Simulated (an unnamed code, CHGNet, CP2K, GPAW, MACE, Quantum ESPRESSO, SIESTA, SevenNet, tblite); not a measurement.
**Cu3Au-type ZrHg3, size series (32 atoms) in other programs, against a plane-wave reference**

Aim: run Cu3Au-type ZrHg3, size series (32 atoms) in several programs and set results side by side. A plane-wave run serves as the reference.

Main program and level: Quantum ESPRESSO 7.5; Kohn-Sham DFT, PBE, SSSP efficiency 1.3.0 pseudopotentials, plane waves.

## Step 1: Starting point

The cell holds 32 atoms: 8 Zr and 24 Hg. Cell: a = 8.730 Å, b = 8.730 Å, c = 8.730 Å, α = 90.0°, β = 90.0°, γ = 90.0°. It derives from ZrHg3 (Cu3Au-type), repeated 2×2×2. Cu3Au-type ZrHg3 (cell 4.365, 4.365, 4.365, 90, 90, 90), 2 x 2 x 2 conventional cells; every coordinate displaced by a Gaussian of 0.03 Å. Then every atom was moved at random, 0.03 Å r.m.s. a Cartesian component.

## Step 2: Reference: Quantum ESPRESSO, plane waves

pw.in reads:

```
&control
  calculation = 'scf'
  pseudo_dir = './pseudo'
  outdir = './tmp'
  disk_io = 'none'
  tprnfor = .true.
  tstress = .true.
/
&system
  ibrav = 0
  nat = 32
  ntyp = 2
  ecutwfc = 45
  ecutrho = 360
  nosym = .true.
  occupations = 'smearing'
  smearing = 'fd'
  degauss = 0.003675
/
&electrons
  conv_thr = 1.6e-07
  electron_maxstep = 100
  mixing_beta = 0.2
  mixing_mode = 'local-TF'
  diagonalization = 'david'
/
ATOMIC_SPECIES
Zr 91.224 Zr.upf
Hg 200.592 Hg.upf
CELL_PARAMETERS angstrom
8.73040 0.00000 0.00000
0.00000 8.73040 0.00000
0.00000 0.00000 8.73040
ATOMIC_POSITIONS crystal
Zr 0.99701 0.99466 0.99784
Hg 0.99436 0.24963 0.25757
Hg 0.25163 0.00334 0.25300
Hg 0.25534 0.25013 0.00114
Zr 0.00368 0.00420 0.50234
Hg 0.00241 0.24666 0.74627
Hg 0.24667 0.00198 0.74767
Hg 0.25581 0.24560 0.49024
Zr 0.99229 0.49939 0.99687
Hg 0.99971 0.74164 0.25423
Hg 0.24760 0.50149 0.24957
Hg 0.24802 0.74713 0.99936
[... 16 atom lines left out ...]
Zr 0.50137 0.50055 0.50290
Hg 0.49610 0.75229 0.75083
Hg 0.74413 0.50003 0.75041
Hg 0.75293 0.75418 0.49328
K_POINTS gamma
```

Launch:

```console
OMP_NUM_THREADS=1 mpirun -np 2 pw.x -in pw.in > output.txt
```

What it wrote:

```text
Program PWSCF
     gamma-point specific algorithms are used
     Parallelization info
     sticks:   dense  smooth     PW     G-vecs:    dense   smooth      PW
     Min        3902    1951    485               259069    91625   11487
     Max        3907    1958    488               259070    91626   11496
     Sum        7809    3909    973               518139   183251   22983
     bravais-lattice index     =            0
     lattice parameter (alat)  =      16.4981  a.u.
     unit-cell volume          =    4490.5447 (a.u.)^3
     number of atoms/cell      =           32
     number of atomic types    =            2
     number of electrons       =       576.00
     number of Kohn-Sham states=          346
     kinetic-energy cutoff     =      45.0000  Ry
[... lines left out ...]
     scf convergence threshold =      1.6E-07
[... lines left out ...]
     number of k points=     1  Fermi-Dirac smearing, width (Ry)=  0.0037
[... lines left out ...]
     total energy              =   -8236.91122091 Ry
[... lines left out ...]
     total energy              =   -8236.09909962 Ry
[... lines left out ...]
     total energy              =   -8236.57213624 Ry
[... lines left out ...]
     total energy              =   -8236.52108812 Ry
[... lines left out ...]
     total energy              =   -8236.52108823 Ry
[... lines left out ...]
   -98.1583 -98.1563 -98.1537 -98.1531 -98.1457 -98.1432 -98.1400 -98.1399
   -98.1397 -98.1393 -98.1392 -98.1376 -98.1334 -98.1296 -98.1278 -98.1135
[...]
21.8607  22.4425  22.4538  22.4626  22.5599  22.5931  22.6044  22.6503
    22.6623  22.6984  22.7252  22.7403  22.7628  22.7730  22.7829  22.8064
    22.8354  22.8717
     the Fermi energy is    17.3520 ev
!    total energy              =   -8236.52108819 Ry
     estimated scf accuracy    <       0.00000013 Ry
     smearing contrib. (-TS)   =      -0.03576777 Ry
     internal energy E=F+TS    =   -8236.48532042 Ry
     The total energy is F=E-TS. E is the sum of the following terms:
     one-electron contribution =   -3482.26356758 Ry
     hartree contribution      =    1912.19226262 Ry
     xc contribution           =    -802.56572484 Ry
     ewald contribution        =   -5863.84829061 Ry
     convergence has been achieved in  28 iterations
     negative rho (up, down):  4.900E-01 0.000E+00
     Forces acting on atoms (cartesian axes, Ry/au):
     atom    1 type  1   force =     0.00664241    0.00796341    0.00566174
     atom    2 type  2   force =     0.00389695    0.00297419   -0.01461388
     atom    3 type  2   force =    -0.00340197   -0.01331328   -0.00994828
[...]
atom   31 type  2   force =     0.00186216    0.00286455   -0.00093527
     atom   32 type  2   force =     0.00269026   -0.00331949    0.01512491
     Total force =     0.064717     Total SCF correction =     0.002284
     Computing stress (Cartesian axis) and pressure
     negative rho (up, down):  4.900E-01 0.000E+00
          total   stress  (Ry/bohr**3)                   (kbar)     P=       32.48
   0.00022065   0.00000508  -0.00000186           32.46        0.75       -0.27
   0.00000508   0.00020706  -0.00000106            0.75       30.46       -0.16
  -0.00000186  -0.00000106   0.00023461           -0.27       -0.16       34.51
     Message from routine punch:
     Nothing written, as per user request (disk_io='none')
```

Run time: 4.1 min. Hardware: 2 MPI ranks of Arm Neoverse V1, shared host; peak memory 1.3 GiB; 8.2 min of CPU time.

Banners, paths, timers and routine set-up lines are dropped from the logs unmarked, and long logs keep their key lines alone; longer cuts are marked.

Numbers from this run:

* r.m.s. force component: 0.1698 eV/Å
* longest force: 0.4654 eV/Å
* pressure: 3.248 GPa

## Step 3: The other programs

The programs:
- CHGNet: machine-learned potential, published weights.
- CP2K 2026.2: Gaussian basis with GTH pseudopotentials and a plane-wave density; labels give functional, basis (MOLOPT sets; SR short-range, UZH the newer set with its own potentials), grid cutoff/relative cutoff and solver (OT: orbital transformation; TRS4, TC2, SIGN: linear-scaling purification with its sparsity filter), or its built-in tight binding.
- MACE: machine-learned potential, published weights.
- Quantum ESPRESSO 7.5: plane waves; labels (QE) give functional, pseudopotential set and cutoffs of waves/density.
- SIESTA 5.4.2: numerical atomic orbitals, whose automatically made sets are far from complete, with PseudoDojo norm-conserving potentials that we converted to its format (checked against plane waves on the same files for H, C, O, Si, Ge and Ca alone); labels give functional, basis size, energy shift and mesh cutoff.
- SevenNet: machine-learned potential, published weights.
- tblite 0.8.0: extended tight binding, driven from Python.

All use the same cell and atoms; the electronic-structure runs use the same k-mesh, and an electronic temperature of 580 K (0.05 eV) where levels are smeared.

Differences are against the plane-wave reference, forces as r.m.s. over components; share is that over the reference's r.m.s. force, slope the least-squares factor from reference forces to these. Total energies of different programs have different zeros and aren't compared.

| run | Δ force, r.m.s. (meV/Å) | share (%) | slope | Δ pressure (GPa) | cores | CPU time | memory (GiB) |
| --- | --- | --- | --- | --- | --- | --- | --- |
| reference | - | - | - | - | 2 | 8.2 min | 1.3 |
| CHGNet 0.3.0 potential | 79.8 | 47.0 | 0.709 | 1.14 | 1 | - | - |
| CP2K PBE+D3, DZVP-UZH, 600/60 Ry, diagonalisation | 11.8 | 6.97 | 1.005 | -1.32 | 2 | - | - |
| CP2K PBE, DZVP-UZH, 300/60 Ry, diagonalisation (coarse) | 16.0 | 9.41 | 1.073 | 2.21 | 2 | - | - |
| CP2K PBE, DZVP-UZH, 420/60 Ry, diagonalisation (coarse) | 16.1 | 9.45 | 1.074 | 2.21 | 2 | - | - |
| CP2K PBE, DZVP-UZH, 600/60 Ry, diagonalisation | 16.1 | 9.47 | 1.075 | 2.21 | 2 | - | - |
| CP2K PBE, DZVP-UZH, 600/70 Ry, diagonalisation | 16.1 | 9.47 | 1.074 | 2.21 | 2 | - | - |
| CP2K PBE, SZV-MOLOPT-SR, 600/60 Ry, diagonalisation (coarse) | 73.2 | 43.1 | 1.353 | 5.03 | 1 | - | - |
| CP2K PBE, TZV2P-UZH, 600/60 Ry, diagonalisation | 17.9 | 10.6 | 1.088 | 2.14 | 4 | - | - |
| CP2K RPBE, PBE potentials, DZVP-UZH, 600/60 Ry, diagonalisation | 19.6 | 11.6 | 1.099 | 4.60 | 2 | - | - |
| CP2K r2SCAN, SCAN potentials, DZVP-UZH(SCAN), 1030/60 Ry, diagonalisation | 36.7 | 21.6 | 0.911 | -2.22 | 4 | - | - |
| MACE MPA-0 medium potential | 92.7 | 54.6 | 1.229 | 2.92 | 1 | - | - |
| QE PBE+D3(BJ), sssp-1.3.0-efficiency, 45/360 Ry | 1.17 | 0.691 | 0.998 | -4.17 | 2 | 8.6 min | 1.3 |
| QE PBE, sssp-1.3.0-efficiency, 35/280 Ry (coarse) | 10.5 | 6.16 | 0.953 | -28.1 | 2 | 5.5 min | 0.91 |
| SIESTA PBE, DZ, shift 0.01 Ry, mesh 300 Ry (coarse) | 158 | 92.8 | 0.811 | -8.62 | 1 | - | - |
| SIESTA PBE, DZP, shift 0.01 Ry, mesh 300 Ry | 61.6 | 36.3 | 1.230 | -6.57 | 1 | - | - |
| SIESTA PBE, DZP, shift 0.02 Ry, mesh 300 Ry | 66.4 | 39.1 | 1.253 | -15.4 | 1 | - | - |
| SIESTA PBE, SZP, shift 0.01 Ry, mesh 300 Ry (coarse) | 118 | 69.6 | 0.631 | -30.6 | 1 | - | - |
| SIESTA PBE, TZP, shift 0.01 Ry, mesh 300 Ry | 58.7 | 34.5 | 1.241 | -6.47 | 2 | - | - |
| SevenNet l3i5 potential | 91.9 | 54.1 | 1.058 | 3.83 | 1 | - | - |
| tblite GFN1-xTB | 79.2 | 46.6 | 0.746 | 20.2 | 1 | - | - |

Rows marked coarse were listed beforehand as settings not expected to be converged; some can still land near the reference.

CPU time is summed over cores on a shared host, where runs went side by side, so it is rough. Memory under MPI is the largest rank's times the ranks.

Runs without a result: GPAW PBE, LCAO dzp, h 0.2 Å (cut off at its time limit); CP2K GFN1-xTB, diagonalisation (not converged, the SCF not settling); GPAW PBE, LCAO szp(dzp), h 0.2 Å (cut off at its time limit); GPAW PBE, LCAO dzp, h 0.2 Å, other mixer settings (cut off at its time limit); GPAW LDA, LCAO dzp, h 0.2 Å (cut off at its time limit); GPAW PBE, LCAO sz(dzp), h 0.2 Å (cut off at its time limit).

Mean charges by element (e), by run and scheme:

| run | scheme | Zr | Hg |
| --- | --- | --- | --- |
| CP2K PBE+D3, DZVP-UZH, 600/60 Ry, diagonalisation | Mulliken | -0.98 | +0.33 |
| CP2K PBE+D3, DZVP-UZH, 600/60 Ry, diagonalisation | Hirshfeld | -0.16 | +0.05 |
| CP2K PBE, DZVP-UZH, 420/60 Ry, diagonalisation | Mulliken | -0.98 | +0.33 |
| CP2K PBE, DZVP-UZH, 420/60 Ry, diagonalisation | Hirshfeld | -0.16 | +0.05 |
| CP2K PBE, DZVP-UZH, 600/60 Ry, diagonalisation | Mulliken | -0.98 | +0.33 |
| CP2K PBE, DZVP-UZH, 600/60 Ry, diagonalisation | Hirshfeld | -0.16 | +0.05 |
| CP2K PBE, DZVP-UZH, 600/70 Ry, diagonalisation | Mulliken | -0.98 | +0.33 |
| CP2K PBE, DZVP-UZH, 600/70 Ry, diagonalisation | Hirshfeld | -0.16 | +0.05 |
| CP2K PBE, TZV2P-UZH, 600/60 Ry, diagonalisation | Mulliken | -0.73 | +0.24 |
| CP2K PBE, TZV2P-UZH, 600/60 Ry, diagonalisation | Hirshfeld | -0.16 | +0.05 |
| CP2K RPBE, PBE potentials, DZVP-UZH, 600/60 Ry, diagonalisation | Mulliken | -0.93 | +0.31 |
| CP2K RPBE, PBE potentials, DZVP-UZH, 600/60 Ry, diagonalisation | Hirshfeld | -0.16 | +0.05 |
| CP2K r2SCAN, SCAN potentials, DZVP-UZH(SCAN), 1030/60 Ry, diagonalisation | Mulliken | -0.75 | +0.25 |
| CP2K r2SCAN, SCAN potentials, DZVP-UZH(SCAN), 1030/60 Ry, diagonalisation | Hirshfeld | -0.09 | +0.03 |
| SIESTA PBE, DZP, shift 0.01 Ry, mesh 300 Ry | Hirshfeld | -1.10 | +0.37 |
| SIESTA PBE, DZP, shift 0.02 Ry, mesh 300 Ry | Hirshfeld | -1.21 | +0.40 |
| SIESTA PBE, TZP, shift 0.01 Ry, mesh 300 Ry | Hirshfeld | -1.08 | +0.36 |
| tblite GFN1-xTB | Mulliken | +0.57 | -0.19 |

Within one program, basis, potentials and functional, energies share a zero. Each run against its twin at the usual cutoff or grid and solver:

| run | twin | Δ energy (meV/atom) | Δ force, r.m.s. (meV/Å) | CPU time over the twin's |
| --- | --- | --- | --- | --- |
| CP2K PBE, DZVP-UZH, 300/60 Ry, diagonalisation | DZVP-UZH, 600/60 Ry, diagonalisation | 0.0018 | 1.58 | - |
| CP2K PBE, DZVP-UZH, 420/60 Ry, diagonalisation | DZVP-UZH, 600/60 Ry, diagonalisation | 0 | 0.095 | - |
| CP2K PBE, DZVP-UZH, 600/70 Ry, diagonalisation | DZVP-UZH, 600/60 Ry, diagonalisation | 3.0e-4 | 0.017 | - |
| QE PBE, sssp-1.3.0-efficiency, 35/280 Ry | sssp-1.3.0-efficiency, 45/360 Ry | 477 | 10.5 | 0.67 |

## Step 4: What came out

| Quantity | Value |
| --- | --- |
| reference r.m.s. force component | 0.170 eV/Å |
| nearest in forces | QE PBE+D3(BJ), sssp-1.3.0-efficiency, 45/360 Ry, 0.69 % |
| farthest in forces | SIESTA PBE, DZ, shift 0.01 Ry, mesh 300 Ry (coarse), 93 % |

**Reading.** The PBE runs in local orbitals, coarse settings apart, differ by 9.5 % (CP2K PBE, DZVP-UZH, 600/70 Ry, diagonalisation) to 39 % (SIESTA PBE, DZP, shift 0.02 Ry, mesh 300 Ry); basis, grid and potentials can all enter. Tight binding differs by 47 % (tblite GFN1-xTB); it is another model, with fitted parameters of its own, and the xTB methods hold dispersion. Machine-learned potentials differ by 47 % (CHGNet 0.3.0 potential) to 55 % (MACE MPA-0 medium potential); they were trained on other programs' data. Among those trained on PBE data the slope goes as low as 0.71, with a correlation of 0.89, so directions differ as well as sizes. In the reference's own program, potentials and cutoffs, a change of model alone moves forces by 0.69 % (QE PBE+D3(BJ), sssp-1.3.0-efficiency, 45/360 Ry). Other rows with another functional or a dispersion term differ by 7.0 % (CP2K PBE+D3, DZVP-UZH, 600/60 Ry, diagonalisation) to 22 % (CP2K r2SCAN, SCAN potentials, DZVP-UZH(SCAN), 1030/60 Ry, diagonalisation), which mixes the change of model with differences of basis and potentials, some of them made for another functional. Runs with settings chosen to be coarse differ by 6.2 % (QE PBE, sssp-1.3.0-efficiency, 35/280 Ry) to 93 % (SIESTA PBE, DZ, shift 0.01 Ry, mesh 300 Ry), their programs' other errors included. SIESTA PBE, TZP, shift 0.01 Ry, mesh 300 Ry comes at 35 %; its pressure misses by -6.5 GPa. CP2K PBE, SZV-MOLOPT-SR, 600/60 Ry, diagonalisation stiffens the forces by a factor of 1.35 while following their directions (correlation 0.984); the slopes of the 9 CP2K runs lie between 0.91 and 1.35. In pressure, SIESTA PBE, SZP, shift 0.01 Ry, mesh 300 Ry misses by -30.6 GPa, at the same functional. Charges hang on model, scheme and program or settings: among these rows the mean for Zr runs from -1.21 to +0.57 e, even in sign. In the reference: levels near the Fermi energy are neither full nor empty under the smearing, so no gap is quoted. Periodic xTB results under one method name differ between programs and library versions. The potentials hold different valence shells: 576 electrons in the reference, 384 in CP2K with SZV-MOLOPT-SR; this bears on differences. The reference's pressure holds the uncorrected Pulay stress of its 45 Ry basis, so small pressure differences, and their order, may be the reference's own error. Machine-learned potentials mimic data converged in k, so the reference's own k-point error enters their differences. The reference's pressure of 3.2 GPa says that the cell would expand at this level of theory. The electronic-structure runs sample only Γ, in a cell whose shortest periodic width is 9 Å, which is coarse for a cell with partly filled levels. Spin–orbit coupling is left out, which matters for the levels of the heavy elements.

[Also dropped from logs without a mark: logging warnings of Python, and SIESTA's first energy breakdown and zero terms.]

[Logs are printed without paths, hosts, clocks, repeated set-up lines and the standing remarks that a program may print on its own settings, such as how far it seeks lower states.]

[Hosts, paths, dates, database ids (printed as entryN), source tags and the programs' standing remarks are cut or masked in the printed files.]
